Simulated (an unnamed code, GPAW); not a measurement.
# WI2O2: what the settings do to the optical spectrum

How far do the settings move the optical read-outs of WI2O2? The cell is first relaxed with the unnamed code.

Program: GPAW 26.7.0. Level of theory: DFT, PBE, plane-wave PAW (GPAW data sets), scalar-relativistic, RPA, optical limit. Results are calculated unless marked as measured.

## 1. Starting point

The cell holds 5 atoms: 1 W, 2 I and 2 O. Cell: a = 3.748 Å, b = 3.905 Å, c = 34.490 Å, α = 90.0°, β = 90.0°, γ = 90.0°. It derives from WI2O2. One layer cut from layered WI2O2. Vacuum lies along c. The height across the vacuum is the one that the program set for its solve, not the one typed.

## 2. Relaxation

Spectra hang on bond lengths, so the cell is first brought to its minimum.

This step: DFT, PBE, plane-wave PAW, default files, scalar-relativistic, relaxation (unnamed code).

Input file input.yaml:

```yaml
crystal:
  lattice:
    - [3.7484, 0.0, 0.0]
    - [0.0, 3.9049, 0.0]
    - [0.0, 0.0, 21.34500075]
  atoms:
    - { symbol: W, position: [0.0, 0.0, 0.5] }
    - { symbol: I, position: [0.0, 0.0, 0.62520498] }
    - { symbol: I, position: [0.0, 0.0, 0.37479502] }
    - { symbol: O, position: [0.5, 0.0, 0.5] }
    - { symbol: O, position: [0.0, 0.5, 0.5] }
  periodic: [true, true, false]
kpoints:
  mp_grid: { grid: [6, 6, 1] }
scf:
  occupations: { method: fermi_dirac, width: 0.05 }
hamiltonian:
  xc: pbe
output:
  forces: true
  stress: true
relax:
  f_tol: 0.02
  max_steps: 50
  cell: {}
```

On the command line:

```bash
dft run input.yaml --threads 1 --pin off --max-ram 4096MiB --backend cpu --events-out ev --progress --plain --runs-dir out
```

Numbers of over 12 decimals in the logs are rounded to 6 here.

The log of the run:

```text
[...]
cell:  # Å, volume = 503.4254 Å³
    - [3.820474, 0.0, 0.0]
    - [0.0, 3.820539, 0.0]
    - [0.0, 0.0, 34.490002]
  atoms:
    - { symbol: W, position: [0, 0.0, 0.309438] }
    - { symbol: I, position: [0, 0.0, 0.388373] }
    - { symbol: I, position: [0, 0.0, 0.230502] }
    - { symbol: O, position: [0.5, 0.0, 0.309438] }
    - { symbol: O, position: [0, 0.500000, 0.309438] }
[key lines of the parts left out:]
SCF converged after 8 iterations
Free energy (F): -26546.830927 eV
Fermi energy:    -5.220925 eV
P = ½ c Tr σ = 0.0006 N/m
```

Run time: 2.2 min. Hardware: 1 thread of Arm Neoverse V1, shared host; peak memory 0.72 GiB.

With the open boundary the program solves in a cell lengthened to 34.5 Å along the normal; volumes below are of that cell.

Relaxation path:

```
step  energy less that of the first step (eV)  largest force component (eV/Å)  volume (Å³)
   1                                   0.0000                          0.5165       504.83
   2                                  -0.0870                          0.3909       503.98
   3                                  -0.1102                          0.0522       503.21
   4                                  -0.1104                          0.0009       503.41
  5*                                  -0.1108                          0.0009       503.41
   6                                  -0.1108                          0.0000       503.43
  7*                                  -0.1108                          0.0000       503.43
```

Relaxation steps marked * repeat the geometry before them on a plane-wave basis chosen anew for their cell, so energy and pressure can jump there.

Forces are held to the 8 operations that the run works with; a distortion that breaks them can't arise in this run.

```
cell as run  before  after  change
      a (Å)   3.748  3.820  +1.9 %
      b (Å)   3.905  3.821  -2.2 %
```

The atoms that moved most (Å, along periodic axes as changes of fractional coordinates times the final cell, across vacuum about the mean position):

```
atom     dx     dy      dz  length
  I2  0.000  0.000   0.050   0.050
  I3  0.000  0.000  -0.050   0.050
```

The relaxed structure:

```
W I O
1.0
     3.82047    0.00000    0.00000
     0.00000    3.82054    0.00000
     0.00000    0.00000   34.49000
W I O
1 2 2
Direct
  0.00000 0.00000 0.30944
  0.00000 0.00000 0.38837
  0.00000 0.00000 0.23050
  0.50000 0.00000 0.30944
  0.00000 0.50000 0.30944
```

## 3. Ground state

First the ground state: is it a metal or has it a gap?

This step: DFT, PBE, plane-wave PAW (GPAW data sets), scalar-relativistic, ground state (GPAW 26.7.0).

The cell differs from the one that the last finished run ended in (c 34.490 → 21.345 Å).

Input file gs.py:

```python
from ase import Atoms
from ase.dft.bandgap import bandgap
from gpaw import GPAW, PW, FermiDirac

atoms = Atoms(['W', 'I', 'I', 'O', 'O'],
              cell=[[3.820506440737, 0.000000000000, 0.000000000000],
                    [0.000000000000, 3.820506440737, 0.000000000000],
                    [0.000000000000, 0.000000000000, 21.345000750000]],
              scaled_positions=[[1.000000000000, 0.000000000000, 0.500000000000],
                                [0.000000000000, 0.000000000000, 0.627547087400],
                                [0.000000000000, 0.000000000000, 0.372452912600],
                                [0.500000000000, 0.000000000000, 0.500000000000],
                                [1.000000000000, 0.500000000000, 0.500000000000]],
              pbc=[True, True, False])
atoms.calc = GPAW(mode=PW(500), xc='PBE', kpts={'size': (6, 6, 1), 'gamma': True},
                  occupations=FermiDirac(0.05), maxiter=150, txt='gs.txt')
print('energy (eV)', atoms.get_potential_energy())
print('Fermi level (eV)', atoms.calc.get_fermi_level())
print('valence electrons', atoms.calc.get_number_of_electrons())
print('gap (eV)', bandgap(atoms.calc, output=None)[0])
print('direct gap (eV)', bandgap(atoms.calc, direct=True, output=None)[0])
atoms.calc.write('gs.gpw')
```

On the command line:

```bash
OMP_NUM_THREADS=1 python gs.py
```

The log of the run:

```text
__  _  _
 | _ |_)|_||  |
 |__||  | ||/\| - 26.7.0

Versions:
  Python: 3.12.14
  ASE:    3.29.0
  Numpy:  2.5.5
  Scipy:  1.18.1
  Libxc:  7.0.0

Input parameters:
  mode=PW(ecut=500.0),
  kpts=MonkhorstPack(size=(6, 6, 1), gamma=True),
  maxiter=150,
  occupations=Occupations(name='fermi-dirac', width=0.05, fixmagmom=False),
  xc=XC(name='PBE')

Diagonalizing LCAO Hamiltonian
Converting LCAO to pw mode
   .--------.
[...]
|          0 |       -77.224 |     2.000 |
|        ... |               |           |
|         13 |        -4.281 |     2.000 |
|         14 |        -4.281 |     2.000 |
[...]
|         26 |         3.235 |     0.000 |
|         27 |         3.843 |     0.000 |

No gap
No difference between direct/indirect transitions
vacuum-level: 3.679  # V

--- standard output ---
energy (eV) -30.391786
Fermi level (eV) -1.544732
valence electrons 40.0
gap (eV) 0.0
direct gap (eV) 0.0
[key lines of the parts left out:]
Converged in 15 steps
Free energy:     -30.395266
dipole moment: (-62.526951, -62.526951, 0.000213)  # |e|*Ang
```

This step gave:

| Item | Value |
| --- | --- |
| energy | -30.39 eV |
| Fermi energy | -1.545 eV |
| electrons | 40 |

There are states at the Fermi level within the smearing, so the occupations stay smeared and the carriers get a Drude term.

## 4. Bands for the response

At the fixed density, many empty bands are solved on the mesh of the response, since the spectrum sums over them.

This step: DFT, PBE, plane-wave PAW (GPAW data sets), scalar-relativistic, bands at fixed density (GPAW 26.7.0).

Input file nscf.py:

```python
from ase.dft.bandgap import bandgap
from gpaw import GPAW, FermiDirac

calc = GPAW('gs.gpw').fixed_density(kpts={'size': (14, 14, 1), 'gamma': True}, nbands=80, convergence={'bands': 74},
                                    occupations=FermiDirac(0.05), txt='nscf.txt')
print('gap (eV)', bandgap(calc, output=None)[0])
print('direct gap (eV)', bandgap(calc, direct=True, output=None)[0])
print('top band over the Fermi level (eV)', min(calc.get_eigenvalues(kpt=k)[73] for k in range(len(calc.get_ibz_k_points()))) - calc.get_fermi_level())
calc.write('full.gpw', mode='all')
```

On the command line:

```bash
OMP_NUM_THREADS=1 python nscf.py
```

The log of the run:

```text
Diagonalizing LCAO Hamiltonian
Converting LCAO to pw mode
convergence criteria:
- Maximum integral of absolute [eigenst]ate change: 4e-08 eV^2 / valence electron
maximum number of iterations: 150

SCF iterations
|iter     |      energy | eigst |  dens |
|iter:   1||             | +3.50 |       |
|iter:   2||             | +2.15 |       |
|iter:   3||             | +1.15 |       |
[...]
|iter:  18||             | -6.74 |       |
|iter:  19||             | -7.11 |       |
|iter:  20||             | -7.48c|       |
SCF steps: 20
  __  _  _
 | _ |_)|_||  |
 |__||  | ||/\| - 26.7.0

Versions:
  Python: 3.12.14
  ASE:    3.29.0
  Numpy:  2.5.5
  Scipy:  1.18.1
  Libxc:  7.0.0

Input parameters:
  mode=PW(ecut=500.0),
  convergence={'bands': 74},
  gpts=array([ 20,  20, 112]),
  kpts=MonkhorstPack(size=(14, 14, 1), gamma=True),
  maxiter=150,
  nbands=80,
  occupations=Occupations(name='fermi-dirac', width=0.05, fixmagmom=False),
  parallel={},
  xc=XC(name='PBE')

--- standard output ---
gap (eV) 0.0
direct gap (eV) 0.0
top band over the Fermi level (eV) 18.611576
```

## 5. Dielectric function, RPA

Transitions between filled and empty bands, summed over the zone, give the optical response, so mesh, band count and broadening shape it.

The induced potential is part of this response.

This step: DFT, PBE, plane-wave PAW (GPAW data sets), scalar-relativistic, RPA, optical limit (GPAW 26.7.0).

Input file df.py:

```python
from gpaw.response.df import DielectricFunction

df = DielectricFunction('full.gpw', frequencies={'type': 'nonlinear', 'domega0': 0.03, 'omega2': 8},
                        ecut=30,
                        eta=0.05,
                        nbands=74,
                        truncation='2D',
                        rate=0.2,
                        txt='df.txt')
for direction in ['x', 'y', 'z']:
    df.get_polarizability(xc='RPA', direction=direction, filename=f'df_{direction}.csv')
```

On the command line:

```bash
OMP_NUM_THREADS=1 python df.py
```

The log of the run:

```text
Using integrator: PointIntegrator
NonLinearFrequencyDescriptor(from 0.000 to 96.040 eV, 537 points)
Nonperiodic BCs:  [False False  True]
Using integrator: PointIntegrator
NonLinearFrequencyDescriptor(from 0.000 to 96.040 eV, 537 points)
Nonperiodic BCs:  [False False  True]
Using integrator: PointIntegrator

Calculating chi0 body with:
    Ground state adapter containing:
    Number of spins: 1
    Number of kpoints: 196
    Number of irreducible kpoints: 36
    Number of completely occupied states: 18
    Number of partially occupied states: 23

[...]
Integral kind: spectral function wings

Calculating drude chi0 with:
    Number of frequency points:537
    Plasma frequency decay rate: 0.2 eV

    Ground state adapter containing:
    Number of spins: 1
    Number of kpoints: 196
    Number of irreducible kpoints: 36
    Number of completely occupied states: 18
    Number of partially occupied states: 23

Symmetries of q_c:
    Direct symmetries (Uq -> q): 16
    Indirect symmetries (TUq -> q): 0
In total 16 allowed symmetries.

36 groups of equivalent kpoints. 81.632653% reduction.

Integral kind: intraband
Plasma frequency:
[[0.59-0.j 0.  +0.j 0.  +0.j]
 [0.  +0.j 0.59-0.j 0.  +0.j]
 [0.  +0.j 0.  +0.j 0.  +0.j]]
```

The absorbance of the free sheet, E ∥ x or y has structure finer than the step of the table below, so its rows give means over 0.5 eV, whole bins alone (the curve runs from 0.619 to 15.0 eV). Peaks (eV: height): 1.59: 26.4, 1.95: 17.5, 5.37: 7.03, 8.33: 11.3, 9.96: 16.0, 10.45: 15.5, 13.77: 11.9.

Sum at mesh points, not converged in k. The absorbance of the free sheet, E ∥ x or y by photon energy; means over each step:

photon energy (eV), absorbance of the free sheet, E ∥ x or y (%) and a bar:
```
      1.0        0.5 
      1.5       10.8 ########################
      2.0       11.2 #########################
      2.5        2.2 ####
      3.0        3.2 ######
      3.5        2.7 #####
      4.0        3.2 ######
      4.5        3.0 ######
      5.0        4.5 #########
      5.5        5.4 ###########
      6.0        4.0 ########
      6.5        3.5 #######
      7.0        5.6 ############
      7.5        5.6 ############
      8.0        9.4 #####################
      8.5       10.3 #######################
      9.0       11.3 #########################
      9.5       11.7 ##########################
     10.0       13.3 ##############################
     10.5       12.0 ###########################
     11.0        9.4 #####################
     11.5        9.7 #####################
     12.0        8.3 ##################
     12.5        6.3 #############
     13.0        6.3 ##############
     13.5        8.8 ###################
     14.0        9.5 #####################
     14.5        9.4 #####################
```

## 6. Carrier damping, 0.4 eV

The Drude term's damping is changed.

df.py, as its differences from that of step 5:

```diff
@@ -7,5 +7,5 @@
                         truncation='2D',
-                        rate=0.2,
+                        rate=0.4,
                         txt='df.txt')
-for direction in ['x', 'y', 'z']:
+for direction in ['x']:
     df.get_polarizability(xc='RPA', direction=direction, filename=f'df_{direction}.csv')
```

On the command line:

```bash
OMP_NUM_THREADS=1 python df.py
```

The log of the run:

```text
Using integrator: PointIntegrator
NonLinearFrequencyDescriptor(from 0.000 to 96.040 eV, 537 points)
Nonperiodic BCs:  [False False  True]
Using integrator: PointIntegrator
NonLinearFrequencyDescriptor(from 0.000 to 96.040 eV, 537 points)
Nonperiodic BCs:  [False False  True]
Using integrator: PointIntegrator

Calculating chi0 body with:
    Ground state adapter containing:
    Number of spins: 1
    Number of kpoints: 196
    Number of irreducible kpoints: 36
    Number of completely occupied states: 18
    Number of partially occupied states: 23

[...]
Integral kind: spectral function wings

Calculating drude chi0 with:
    Number of frequency points:537
    Plasma frequency decay rate: 0.4 eV

    Ground state adapter containing:
    Number of spins: 1
    Number of kpoints: 196
    Number of irreducible kpoints: 36
    Number of completely occupied states: 18
    Number of partially occupied states: 23

Symmetries of q_c:
    Direct symmetries (Uq -> q): 16
    Indirect symmetries (TUq -> q): 0
In total 16 allowed symmetries.

36 groups of equivalent kpoints. 81.632653% reduction.

Integral kind: intraband
Plasma frequency:
[[0.59-0.j 0.  +0.j 0.  +0.j]
 [0.  +0.j 0.59-0.j 0.  +0.j]
 [0.  +0.j 0.  +0.j 0.  +0.j]]
```

The runs together. Table of absorbance of the free sheet by photon energy; read off at these points:

```
photon energy (eV)  base run (%)  carrier damping, 0.4 eV (%)
              1.00         0.420                            -
              1.50          10.9                         10.9
              1.59          26.3                         26.3
              2.00          16.5                         16.5
              2.50          1.88                         1.90
              3.00          2.75                         2.76
              3.50          2.60                         2.61
              4.00          3.98                         3.98
              4.50          1.55                         1.55
              5.00          4.02                         4.02
              5.50          5.63                         5.63
              6.00          4.26                         4.27
              6.50          3.17                         3.17
              7.00          5.91                         5.91
              7.50          5.18                         5.18
              8.00          9.87                         9.87
              8.50          8.81                         8.81
              8.64          12.4                         12.4
              9.00          10.5                         10.5
              9.50          11.2                         11.2
             10.00          14.9                         14.9
             10.50          14.5                         14.5
             11.00          9.44                         9.44
             11.50          9.45                         9.45
             12.00          7.45                         7.45
             12.50          6.74                         6.74
             13.00          6.25                         6.25
             13.50          8.66                         8.66
             14.00          9.22                         9.22
             14.50          9.90                         9.90
```

The most distinct maxima of the absorbance of the free sheet (base run) lie at 1.59, 1.95, 9.96, 10.45 and 13.77 eV, the highest at 1.59 eV. 

(Part 1 of 2 ends here.)

[Machine, clock and banner lines and Python warnings are left out of the logs.]

[Logs are printed without paths, hosts, clocks, repeated set-up lines and the standing remarks that a program may print on its own settings, such as how far it seeks lower states.]

[Hosts, paths, dates, database ids (printed as entryN), source tags and the programs' standing remarks are cut or masked in the printed files.]
